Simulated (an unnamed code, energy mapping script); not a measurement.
# Spin model of EuGe3Rh from collinear orders

Wanted: the magnetic order of EuGe3Rh, its couplings and an estimate of its ordering temperature, by PBE+U (6 eV).

Main program and level: unnamed code; PBE with U = 6 eV on Eu f, ortho-atomic projectors; plane waves, U on orthogonalised atomic orbitals unless named otherwise, collinear spin, no spin–orbit coupling.

**1. Starting point**

It takes space group I4mm (No. 107, tetragonal). Conventional cell: a = 4.410 Å, b = 4.410 Å, c = 10.070 Å, α = 90.00°, β = 90.00°, γ = 90.00°. Eu has 12 Ge at 3.23 to 3.41 Å and 5 Rh at 3.48 to 3.49 Å nearest. Ge has 2 Rh at 2.44 Å and 6 Ge at 2.72 to 3.12 Å and 4 Eu at 3.29 to 3.41 Å nearest. Nearest to Ge lie 1 Rh at 2.39 Å and 4 Ge at 2.72 Å and 4 Eu at 3.23 Å. Rh has 5 Ge at 2.39 to 2.44 Å and 5 Eu at 3.48 to 3.49 Å nearest. Farther neighbours are not listed.

Coordinates:

```cif
data_structure
_symmetry_space_group_name_H-M 'P 1'
_symmetry_Int_Tables_number 1
_cell_length_a 5.9224
_cell_length_b 5.9224
_cell_length_c 5.9224
_cell_angle_alpha 136.285
_cell_angle_beta 136.285
_cell_angle_gamma 63.541
_cell_volume 97.91
loop_
_atom_site_label
_atom_site_type_symbol
_atom_site_fract_x
_atom_site_fract_y
_atom_site_fract_z
_atom_site_occupancy
Eu1 Eu 0.00196 0.00196 0.00000 1
Ge2 Ge 0.24427 0.74427 0.50000 1
Ge3 Ge 0.74427 0.24427 0.50000 1
Ge4 Ge 0.58654 0.58654 0.00000 1
Rh5 Rh 0.34877 0.34877 0.00000 1
```

The cell comes from a database of computed structures, and need not be the one that the compound takes in experiment.

A Hubbard U penalises fractional filling of the shell. It raises the cost of virtual hops to the neighbours, so couplings that rest on such hops usually weaken.

**2. Parallel start in cell A (10 atoms)**

The parallel order is the zero of energy for this cell and mesh.

input.yaml reads:

```yaml
crystal:
  lattice:
    - [4.40983394, 0.0, 0.0]
    - [2.20491697, -2.20491697, -5.03500191]
    - [2.20491697, 6.61475091, -5.03500191]
  atoms:
    - { symbol: Eu, position: [0.00195683, 0.997064755, 0.999021585], spin: 7.0 }
    - { symbol: Eu, position: [0.00195683, 0.497064755, 0.499021585], spin: 7.0 }
    - { symbol: Ge, position: [0.74426867, 0.633596995, 0.877865665] }
    - { symbol: Ge, position: [0.74426867, 0.133596995, 0.377865665] }
    - { symbol: Ge, position: [0.24426867, 0.383596995, 0.127865665] }
    - { symbol: Ge, position: [0.24426867, 0.883596995, 0.627865665] }
    - { symbol: Ge, position: [0.58653914, 0.12019129, 0.70673043] }
    - { symbol: Ge, position: [0.58653914, 0.62019129, 0.20673043] }
    - { symbol: Rh, position: [0.3487667, 0.47684995, 0.82561665] }
    - { symbol: Rh, position: [0.3487667, 0.97684995, 0.32561665] }
magnetization:
  spin_polarized: true
kpoints:
  mp_grid: { grid: [11, 11, 11] }
hamiltonian:
  xc: pbe
  hubbard:
    sites:
      - { species: Eu, l: f, u_eff: 6.0 }
      - { site: 0, l: f, u_eff: 6.0, starting_ns: [{ spin: up, occupation_matrix: eu1_major }, { spin: down, occupation_matrix: eu1_minor }] }
      - { site: 1, l: f, u_eff: 6.0, starting_ns: [{ spin: up, occupation_matrix: eu1_major }, { spin: down, occupation_matrix: eu1_minor }] }
    projectors: ortho-atomic
    occupation_matrices:
      eu1_major:
        matrix:
          - [0.987, 0.0, 0.0, 0.0, 0.0, 0.0, 0.0]
          - [0.0, 0.991, 0.0, 0.0, 0.0, -0.003, 0.0]
          - [0.0, 0.0, 0.991, 0.0, 0.0, 0.0, 0.003]
          - [0.0, 0.0, 0.0, 0.991, 0.0, 0.0, 0.0]
          - [0.0, 0.0, 0.0, 0.0, 0.986, 0.0, 0.0]
          - [0.0, -0.003, 0.0, 0.0, 0.0, 0.99, 0.0]
          - [0.0, 0.0, 0.003, 0.0, 0.0, 0.0, 0.99]
      eu1_minor:
        matrix:
          - [0.002, 0.0, 0.0, 0.0, 0.0, 0.0, 0.0]
          - [0.0, 0.001, 0.0, 0.0, 0.0, 0.0, 0.0]
          - [0.0, 0.0, 0.001, 0.0, 0.0, 0.0, 0.0]
          - [0.0, 0.0, 0.0, 0.002, 0.0, 0.0, 0.0]
          - [0.0, 0.0, 0.0, 0.0, 0.002, 0.0, 0.0]
          - [0.0, 0.0, 0.0, 0.0, 0.0, 0.001, 0.0]
          - [0.0, 0.0, 0.0, 0.0, 0.0, 0.0, 0.001]
scf:
  occupations: { method: fermi_dirac, width: 0.1 }
output:
  eigenvalues: true
```

Run with:

```
$ dft run input.yaml --threads 8 --pin off --max-ram 61440MiB --backend cuda --events-out ev --progress --plain --runs-dir out --max-vram 78GiB
```

Numbers of over 12 decimals in the logs are rounded to 6 here.

Log:

```text
Engine: dft, aarch64-unknown-linux-gnu
Pseudopotentials: kind: paw
Pseudopotential: Eu, paw, valence charge 17, recommended cutoff 420 eV (normal), Eu.paw
Pseudopotential: Ge, paw, valence charge 14, recommended cutoff 420 eV (normal), Ge.paw
Pseudopotential: Rh, paw, valence charge 17, recommended cutoff 420 eV (normal), Rh.paw
Functional definition: PBE
  parameter kappa = 0.804
  parameter beta = 0.066725
  exchange = pbe_x(kappa = kappa, mu = beta*pi^2/3)
  correlation = pbe_c(beta = beta)
[...]
Crystal: 10 atoms, lattice volume = 195.828 Å³
Basis set: ecut = 420 eV, 3837 PW (Γ)
Bands: 100, of which v1, the nominal top of the filled ones, is band 76 counted from 1 (75 counted from 0)
Symmetry: 4 space group operations
Space group: I4mm (ITA 107), of the structure as read, at distance tolerance 5.8e-5 Å
Magnetic group: BNS 107.227 (UNI 887), of the structure as read, at distance tolerance 5.8e-5 Å
k-points: 366 of 1331 (time reversal used)
Non-local potential: Eu, projectors of the file, l = 0: 3, l = 1: 2, l = 2: 2, l = 3: 3
Non-local potential: Ge, projectors of the file, l = 0: 2, l = 1: 2, l = 2: 3, l = 3: 1
Non-local potential: Rh, projectors of the file, l = 0: 3, l = 1: 2, l = 2: 2, l = 3: 1
PAW form: soft (Blöchl's): semilocal exchange-correlation on the pseudo side does not see the compensation charge
PAW one-centre angular grid: Eu, 590 points (default); XC on 64 Gauss nodes
PAW one-centre angular grid: Ge, 590 points (default); XC on 64 Gauss nodes
PAW one-centre angular grid: Rh, 590 points (default); XC on 64 Gauss nodes
Initial density: superposition of atomic densities (chi_scale 0.1, normalization cell)
Starting moments: Σ|m| = 14 μB on 2 of 10 sites
Initial wavefunctions: pseudopotential atomic-orbital guess
[...]
Functional: x = pbe(κ = 0.804, μ = 0.219515), c = pbe(β = 0.066725)
SCF iter   1: F=—  HF=-56111.325063 eV  |F-HF|=—  |Δ(HF+E_count)|=         —  Δρ=2.09e-1 (↑2.09e-1 ↓1.58e-1)  dr2=1.10e1  dr2_m=5.93e1  M=14.512 μB ∫|m|=15.066 μB  β_m=1.00  ethr=3.10e-3  ⟨swp⟩=6.0  Hψ=240524  notcnv=0  defer=132
preconditioner: auto → Kerker (q_TF=auto, 2.615 Å⁻¹)  [metal: Δε(μ)=0.000 eV  Ē_g=18.163 eV  σ=0.100 eV  W_gap=0.00  n_scr=60 (ndim 8)  ℏωp=30.5 eV  f_vac=0.000  D(μ)=3.70/eV (n_scr^D=24)]
spin=Collinear: Kerker preconditioning applied to the charge; magnetization (m = ρ↑ − ρ↓) channel mixes plain (no charge-response kernel on spin).
SCF iter   2: F=—  HF=-56097.048502 eV  |F-HF|=—  |Δ(HF+E_count)|=    1.43e1  Δρ=3.90e-2 (↑3.90e-2 ↓1.94e-2)  dr2=2.17e0  dr2_m=1.16e0  M=14.128 μB ∫|m|=14.620 μB  β_m=1.00  ethr=3.10e-3  ⟨swp⟩=3.0  Hψ=176430  notcnv=0  defer=6820
[...]
SCF iter   9: F=—  HF=-56114.037233 eV  |F-HF|=—  |Δ(HF+E_count)|=   1.33e-1  Δρ=1.22e-3 (↑1.22e-3 ↓6.67e-4)  dr2=1.07e-3  dr2_m=1.53e-3  M=13.958 μB ∫|m|=14.295 μB  β_m=0.30  ethr=4.62e-7  ⟨swp⟩=2.5  Hψ=126765  notcnv=0  defer=7111
Mixer restart at iter 9: flushing history
spin-set hold released at iteration 9 (settled: charge residual and site-moment steps within their bounds): the magnetisation degrees of freedom join the quasi-Newton model from the next iteration; the mixer history was flushed
SCF iter  10: F=—  HF=-56114.103067 eV  |F-HF|=—  |Δ(HF+E_count)|=   6.58e-2  Δρ=6.99e-4 (↑4.55e-4 ↓6.99e-4)  dr2=1.71e-4  dr2_m=5.54e-4  M=13.965 μB ∫|m|=14.301 μB  β_m=0.65  ethr=4.62e-7  ⟨swp⟩=2.0  Hψ=116291  notcnv=0  defer=7109
SCF iter  11: F=—  HF=-56114.173478 eV  |F-HF|=—  |Δ(HF+E_count)|=   7.04e-2  Δρ=2.44e-3 (↑2.44e-3 ↓3.32e-4)  dr2=8.38e-3  dr2_m=3.23e-3  M=13.952 μB ∫|m|=14.284 μB  β_m=0.49  ethr=1.13e-7  ⟨swp⟩=3.5  Hψ=177699  notcnv=0  defer=7105
SCF iter  12: F=—  HF=-56114.169721 eV  |F-HF|=—  |Δ(HF+E_count)|=   3.76e-3  Δρ=2.90e-4 (↑2.90e-4 ↓2.76e-4)  dr2=8.70e-6  dr2_m=1.42e-4  M=13.966 μB ∫|m|=14.299 μB  β_m=0.75  ethr=1.13e-7  ⟨swp⟩=2.8  Hψ=140378  notcnv=0  defer=7094
SCF iter  13: F=—  HF=-56114.170082 eV  |F-HF|=—  |Δ(HF+E_count)|=   3.61e-4  Δρ=1.28e-4 (↑1.28e-4 ↓7.79e-5)  dr2=3.14e-5  dr2_m=1.52e-5  M=13.966 μB ∫|m|=14.299 μB  β_m=0.87  ethr=5.73e-9  ⟨swp⟩=2.4  Hψ=128903  notcnv=0  defer=7093
[...]
SCF 1 converged in 16 iterations: F = -56114.170084 eV  dr2 = 7.40e-8
[...]
SCF converged after 16 iterations
[...]
electrons in the specified blocks: 13.8720 specified, 13.8751 found
  site 0 (l=f) ↓: largest change of an orbital's occupation 0.0007; electrons 0.0100 specified, 0.0109 found; spectral distance 0.0009
  site 1 (l=f) ↓: largest change of an orbital's occupation 0.0007; electrons 0.0100 specified, 0.0109 found; spectral distance 0.0009
  site 0 (l=f) ↑: largest change of an orbital's occupation 0.0005; electrons 6.9260 specified, 6.9267 found; spectral distance 0.0005
  site 1 (l=f) ↑: largest change of an orbital's occupation 0.0005; electrons 6.9260 specified, 6.9267 found; spectral distance 0.0005
--- Band table (eV; the first three rows and the last of 732) ---
  k-point 0 ↑: bands = ["-64.9928", "-64.9927", "-32.9402", "-32.9398", "-32.9363", "-32.9346", "-32.9345", "-32.9345", "-26.7619", "-26.7593", "-11.1499", "-11.1463", "-11.1389", "-11.1335", "-11.1264", "-11.1249", "-11.1245", "-11.1136", "-11.1114", "-11.0974", "-11.0838", "-11.0525", "-11.0460", "-11.0411", "-11.0384", "-11.0350", "-11.0312", "-11.0248", "-11.0118", "-11.0114", "-11.0101", "-11.0013", "-10.9945",  [...]
  k-point 1 ↑: bands = ["-64.9928", "-64.9927", "-32.9402", "-32.9398", "-32.9362", "-32.9347", "-32.9345", "-32.9345", "-26.7619", "-26.7594", "-11.1499", "-11.1458", "-11.1403", "-11.1320", "-11.1265", "-11.1248", "-11.1242", "-11.1138", "-11.1116", "-11.1008", "-11.0803", "-11.0521", "-11.0458", "-11.0409", "-11.0386", "-11.0355", "-11.0318", "-11.0246", "-11.0120", "-11.0114", "-11.0111", "-11.0015", "-10.9938",  [...]
  k-point 2 ↑: bands = ["-64.9928", "-64.9927", "-32.9402", "-32.9399", "-32.9361", "-32.9348", "-32.9345", "-32.9345", "-26.7618", "-26.7595", "-11.1500", "-11.1443", "-11.1426", "-11.1292", "-11.1268", "-11.1247", "-11.1234", "-11.1142", "-11.1124", "-11.1069", "-11.0737", "-11.0510", "-11.0452", "-11.0402", "-11.0394", "-11.0368", "-11.0334", "-11.0243", "-11.0145", "-11.0126", "-11.0102", "-11.0019", "-10.9925",  [...]
  k-point 365 ↓: bands = ["-65.0132", "-65.0132", "-32.9622", "-32.9618", "-32.9572", "-32.9571", "-32.9571", "-32.9555", "-23.6400", "-23.6368", "-11.1458", "-11.1454", "-11.1440", "-11.1346", "-11.1346", "-11.1299", "-11.1174", "-11.1063", "-11.1027", "-11.0909", "-11.0903", "-11.0833", "-11.0722", "-11.0478", "-11.0410", "-11.0270", "-11.0150", "-11.0145", "-11.0134", "-11.0123", "-11.0112", "-11.0061", "-11.0045" [...]
Occupation matrices written to <dir>
```

Wall time 26 s (1 × NVIDIA GB200 with 8 threads of Arm Neoverse V2, shared host); peak memory 3.8 GiB.

In the SCF lines HF is the Harris–Foulkes energy and dr2 the Hartree energy of the density residual, in eV; the loop may stop once dr2 is under the threshold and the program's other checks hold. Hψ counts applications of the Hamiltonian.

Spin moment in the sphere by atom:

```tsv
atom	spin moment in the sphere (μB)
Eu1	6.90
Eu2	6.90
Ge3	-0.01
Ge4	-0.01
Ge5	-0.01
Ge6	-0.01
Ge7	-0.01
Ge8	-0.01
Rh9	-0.03
Rh10	-0.03
```

The run ends ferromagnetic.

**3. Run 2 (compensated +−; cell A, 10 atoms)**

This order reverses 2 of the 4 neighbours at 4.41 Å, 4 of the 8 neighbours at 5.92 Å and 4 of the 4 neighbours at 6.24 Å, counted for an average magnetic atom.

Edit input.yaml of step 2 so:

```diff
@@ -7,3 +7,3 @@
     - { symbol: Eu, position: [0.00195683, 0.997064755, 0.999021585], spin: 7.0 }
-    - { symbol: Eu, position: [0.00195683, 0.497064755, 0.499021585], spin: 7.0 }
+    - { symbol: Eu, position: [0.00195683, 0.497064755, 0.499021585], spin: -7.0 }
     - { symbol: Ge, position: [0.74426867, 0.633596995, 0.877865665] }
@@ -26,3 +26,3 @@
       - { site: 0, l: f, u_eff: 6.0, starting_ns: [{ spin: up, occupation_matrix: eu1_major }, { spin: down, occupation_matrix: eu1_minor }] }
-      - { site: 1, l: f, u_eff: 6.0, starting_ns: [{ spin: up, occupation_matrix: eu1_major }, { spin: down, occupation_matrix: eu1_minor }] }
+      - { site: 1, l: f, u_eff: 6.0, starting_ns: [{ spin: up, occupation_matrix: eu1_minor }, { spin: down, occupation_matrix: eu1_major }] }
     projectors: ortho-atomic
```

Log:

```text
[...]
Crystal: 10 atoms, lattice volume = 195.828 Å³
Basis set: ecut = 420 eV, 3837 PW (Γ)
Bands: 100, of which v1, the nominal top of the filled ones, is band 76 counted from 1 (75 counted from 0)
Symmetry: 2 space group operations
[...]
k-points: 366 of 1331 (time reversal used)
[...]
Starting moments: Σ|m| = 14 μB on 2 of 10 sites
Starting magnetic order: antiferromagnet; a translation exchanges its spin sublattices: spin-degenerate at every k-point
[...]
the translation (0, 0.5, 0.5) carries every atom to within crystal.symmetry.tolerance of an atom of its element with the starting moment reversed, but both spin channels are solved: the dense algebra is the device's
SCF iter   1: F=—  HF=-56111.400054 eV  |F-HF|=—  |Δ(HF+E_count)|=         —  Δρ=1.85e-1 (↑1.85e-1 ↓1.85e-1)  dr2=1.11e1  dr2_m=5.93e1  M=0.000 μB ∫|m|=15.044 μB  β_m=1.00  ethr=3.10e-3  ⟨swp⟩=5.5  Hψ=236615  notcnv=0  defer=3067
[...]
SCF iter   2: F=—  HF=-56097.047733 eV  |F-HF|=—  |Δ(HF+E_count)|=    1.44e1  Δρ=3.07e-2 (↑3.07e-2 ↓3.07e-2)  dr2=2.17e0  dr2_m=1.15e0  M=0.000 μB ∫|m|=14.602 μB  β_m=1.00  ethr=3.10e-3  ⟨swp⟩=3.0  Hψ=201234  notcnv=0  defer=8420
[...]
SCF iter  12: F=—  HF=-56114.160845 eV  |F-HF|=—  |Δ(HF+E_count)|=   1.63e-2  Δρ=9.04e-5 (↑9.04e-5 ↓9.04e-5)  dr2=2.32e-5  dr2_m=8.08e-6  M=-0.000 μB ∫|m|=14.305 μB  β_m=0.30  ethr=2.28e-7  ⟨swp⟩=2.0  Hψ=113955  notcnv=0  defer=9050
[...]
SCF iter  14: F=—  HF=-56114.175186 eV  |F-HF|=—  |Δ(HF+E_count)|=   7.34e-3  Δρ=1.61e-4 (↑1.61e-4 ↓1.61e-4)  dr2=2.81e-5  dr2_m=3.82e-5  M=-0.000 μB ∫|m|=14.303 μB  β_m=0.73  ethr=1.35e-8  ⟨swp⟩=3.0  Hψ=157042  notcnv=0  defer=9050
[...]
SCF 1 converged in 19 iterations: F = -56114.175184 eV  dr2 = 1.59e-9
[...]
SCF converged after 19 iterations
[...]
electrons in the specified blocks: 13.8720 specified, 13.8738 found
[...]
--- Band table (eV; the first three rows and the last of 732) ---
[...]
Occupation matrices written to <dir>
```

Run time: 35 s. Hardware: 1 × NVIDIA GB200 with 8 threads; peak memory 3.9 GiB; 3.4 min of CPU time.

Spin moment in the sphere by atom:

```tsv
atom	spin moment in the sphere (μB)
Eu1	6.90
Eu2	-6.90
Ge3	0.00
Ge4	0.00
Ge5	0.00
Ge6	0.00
Ge7	0.00
Ge8	0.00
Rh9	0.00
Rh10	0.00
```

The run ends antiferromagnetic, 2.51 meV a magnetic atom below the parallel order of its cell (energies taken at zero occupation width, not the printed F).

**4. Parallel start in cell B (10 atoms)**

A new cell needs its own zero of energy.

This run holds the same structure in another cell (b 5.922 → 4.410 Å, c 8.600 → 10.070 Å, α 72.1 → 90.0°, β 75.1 → 90.0°, γ 68.1 → 90.0°).

input.yaml reads:

```yaml
crystal:
  lattice:
    - [0.0, -4.40983394, 0.0]
    - [-4.40983394, 0.0, 0.0]
    - [0.0, 0.0, -10.07000382]
  atoms:
    - { symbol: Eu, position: [0.5, 0.5, 0.49804317], spin: 7.0 }
    - { symbol: Eu, position: [0.0, 0.0, 0.99804317], spin: 7.0 }
    - { symbol: Ge, position: [0.5, 0.0, 0.25573133] }
    - { symbol: Ge, position: [0.0, 0.5, 0.75573133] }
    - { symbol: Ge, position: [0.0, 0.5, 0.25573133] }
    - { symbol: Ge, position: [0.5, 0.0, 0.75573133] }
    - { symbol: Ge, position: [0.5, 0.5, 0.91346086] }
    - { symbol: Ge, position: [0.0, 0.0, 0.41346086] }
    - { symbol: Rh, position: [0.5, 0.5, 0.1512333] }
    - { symbol: Rh, position: [0.0, 0.0, 0.6512333] }
magnetization:
  spin_polarized: true
kpoints:
  mp_grid: { grid: [10, 10, 5] }
hamiltonian:
  xc: pbe
  hubbard:
    sites:
      - { species: Eu, l: f, u_eff: 6.0 }
      - { site: 0, l: f, u_eff: 6.0, starting_ns: [{ spin: up, occupation_matrix: eu1_major }, { spin: down, occupation_matrix: eu1_minor }] }
      - { site: 1, l: f, u_eff: 6.0, starting_ns: [{ spin: up, occupation_matrix: eu1_major }, { spin: down, occupation_matrix: eu1_minor }] }
    projectors: ortho-atomic
    occupation_matrices:
      eu1_major:
        matrix:
          - [0.987, 0.0, 0.0, 0.0, 0.0, 0.0, 0.0]
          - [0.0, 0.991, 0.0, 0.0, 0.0, -0.003, 0.0]
          - [0.0, 0.0, 0.991, 0.0, 0.0, 0.0, 0.003]
          - [0.0, 0.0, 0.0, 0.991, 0.0, 0.0, 0.0]
          - [0.0, 0.0, 0.0, 0.0, 0.986, 0.0, 0.0]
          - [0.0, -0.003, 0.0, 0.0, 0.0, 0.99, 0.0]
          - [0.0, 0.0, 0.003, 0.0, 0.0, 0.0, 0.99]
      eu1_minor:
        matrix:
          - [0.002, 0.0, 0.0, 0.0, 0.0, 0.0, 0.0]
          - [0.0, 0.001, 0.0, 0.0, 0.0, 0.0, 0.0]
          - [0.0, 0.0, 0.001, 0.0, 0.0, 0.0, 0.0]
          - [0.0, 0.0, 0.0, 0.002, 0.0, 0.0, 0.0]
          - [0.0, 0.0, 0.0, 0.0, 0.002, 0.0, 0.0]
          - [0.0, 0.0, 0.0, 0.0, 0.0, 0.001, 0.0]
          - [0.0, 0.0, 0.0, 0.0, 0.0, 0.0, 0.001]
scf:
  occupations: { method: fermi_dirac, width: 0.1 }
output:
  eigenvalues: true
```

Log:

```text
[...]
Crystal: 10 atoms, lattice volume = 195.828 Å³
Basis set: ecut = 420 eV, 3865 PW (Γ)
Bands: 100, of which v1, the nominal top of the filled ones, is band 76 counted from 1 (75 counted from 0)
Symmetry: 16 space group operations
[...]
k-points: 63 of 500 (time reversal used)
[...]
Starting moments: Σ|m| = 14 μB on 2 of 10 sites
[...]
SCF 1 converged in 16 iterations: F = -56114.171981 eV  dr2 = 9.09e-8
[...]
SCF converged after 16 iterations
[...]
--- Specified on-site occupations, and those of the state reported ---
  electrons in the specified blocks: 13.8720 specified, 13.8752 found
[...]
--- Band table (eV; the first three rows and the last of 126) ---
[...]
Occupation matrices written to <dir>
```

The job ended after 3.2 s (1 × NVIDIA GB200 with 8 threads; peak memory 1.7 GiB; 8 s of CPU time).

The run ends ferromagnetic. For each magnetic atom its energy differs from the parallel run of the first cell by -1.69 meV, an error that one common reference would have brought in.

**5. Compensated +− start in cell B (10 atoms)**

This order reverses 0 of the 4 neighbours at 4.41 Å, 8 of the 8 neighbours at 5.92 Å and 0 of the 4 neighbours at 6.24 Å, counted for an average magnetic atom.

Edit input.yaml of step 4 so:

```diff
@@ -7,3 +7,3 @@
     - { symbol: Eu, position: [0.5, 0.5, 0.49804317], spin: 7.0 }
-    - { symbol: Eu, position: [0.0, 0.0, 0.99804317], spin: 7.0 }
+    - { symbol: Eu, position: [0.0, 0.0, 0.99804317], spin: -7.0 }
     - { symbol: Ge, position: [0.5, 0.0, 0.25573133] }
@@ -26,3 +26,3 @@
       - { site: 0, l: f, u_eff: 6.0, starting_ns: [{ spin: up, occupation_matrix: eu1_major }, { spin: down, occupation_matrix: eu1_minor }] }
-      - { site: 1, l: f, u_eff: 6.0, starting_ns: [{ spin: up, occupation_matrix: eu1_major }, { spin: down, occupation_matrix: eu1_minor }] }
+      - { site: 1, l: f, u_eff: 6.0, starting_ns: [{ spin: up, occupation_matrix: eu1_minor }, { spin: down, occupation_matrix: eu1_major }] }
     projectors: ortho-atomic
```

Log:

```text
[...]
Crystal: 10 atoms, lattice volume = 195.828 Å³
Basis set: ecut = 420 eV, 3865 PW (Γ)
Bands: 100, of which v1, the nominal top of the filled ones, is band 76 counted from 1 (75 counted from 0)
Symmetry: 8 space group operations
[...]
k-points: 63 of 500 (time reversal used)
[...]
Starting moments: Σ|m| = 14 μB on 2 of 10 sites
[...]
SCF 1 converged in 16 iterations: F = -56114.177374 eV  dr2 = 7.86e-8
[...]
SCF converged after 16 iterations
[...]
--- Specified on-site occupations, and those of the state reported ---
  electrons in the specified blocks: 13.8720 specified, 13.8741 found
[...]
--- Band table (eV; the first three rows and the last of 126) ---
[...]
Occupation matrices written to <dir>
```

Elapsed: 2.9 s, on 1 × NVIDIA GB200 with 8 threads; peak memory 1.6 GiB; 8.3 s of CPU time.

The run ends antiferromagnetic, 2.70 meV a magnetic atom below the parallel order of its cell (energies taken at zero occupation width, not the printed F).

(Continued in part 2 of 2.)

[Logs and program files are shortened in this print: banners, set-up blocks, solver, clock and traceback lines can be left out without a mark of their own.]

[Logs are printed without paths, hosts, clocks, repeated set-up lines and the standing remarks that a program may print on its own settings, such as how far it seeks lower states.]

[Hosts, paths, dates, database ids (printed as entryN), source tags and the programs' standing remarks are cut or masked in the printed files.]

[Where a cell is said to come from a database of computed structures, the database is the Materials Project.]
